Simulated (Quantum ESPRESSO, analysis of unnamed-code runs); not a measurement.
Entries from a set of simulations; values are calculated unless marked as measured. Some values are withheld and marked by numbers in brackets.

**CaZnF4 (I4_1/a):H_i (0), modes by finite differences (Quantum ESPRESSO)**

The cell holds 49 atoms: 8 Ca, 8 Zn, 32 F and 1 H. Its edges and angles: a = 7.423 Å, b = 7.423 Å, c = 10.968 Å, α = 90.0°, β = 90.0°, γ = 90.0°. It derives from CaZnF4. Nearest the centre at fractional (0.520, 0.610, 0.455): H49 at 0.22 Å, F24 at 1.32 Å, Zn16 at 1.57 Å, F32 at 2.51 Å, F39 at 2.55 Å, F35 at 2.56 Å, F25 at 2.69 Å, F46 at 2.71 Å.

| Item | Value |
| --- | --- |
| method | Quantum ESPRESSO plane-wave DFT, PBEsol, GBRV 1.5 PBEsol potentials; relaxation of all atoms of a defect supercell at fixed charge in a uniform background (and 2 further levels or steps) |
| program | Quantum ESPRESSO 7.5 and analysis of the unnamed code runs 0.2.0 |
| settings of one run | cutoff 612.256 eV, 241 bands, valence H: 1.0, F: 7.0, Ca: 10.0, Zn: 20.0 e, potential kinds H: us, F: us, Ca: us, Zn: us |
| cost | 19 runs, 50 min in all on 4 MPI ranks of Arm Neoverse V2, shared host (the runs of this entry) |
| notes | Limits: harmonic modes at zero temperature, one cell at the zone centre, and PBEsol’s own bond lengths, which move frequencies by a few per cent; hydrogen in a bridge or a short hydrogen bond is strongly anharmonic, and modes on the outer displaced atoms depend on the cut. |
| atoms displaced | 3 |
| highest modes | 1524, 597, 533, 342 cm⁻¹ |
| highest mode lies on | [1] |

Q: Give the missing entries.

[1] highest mode lies on (H_i (bond centre, by F)): H49, share 0.98. The highest mode lies at 1524 cm⁻¹, with a share of 0.98 on H49.

[Hosts, paths, dates, database ids (printed as entryN), source tags and the programs' standing remarks are cut or masked in the printed files.]
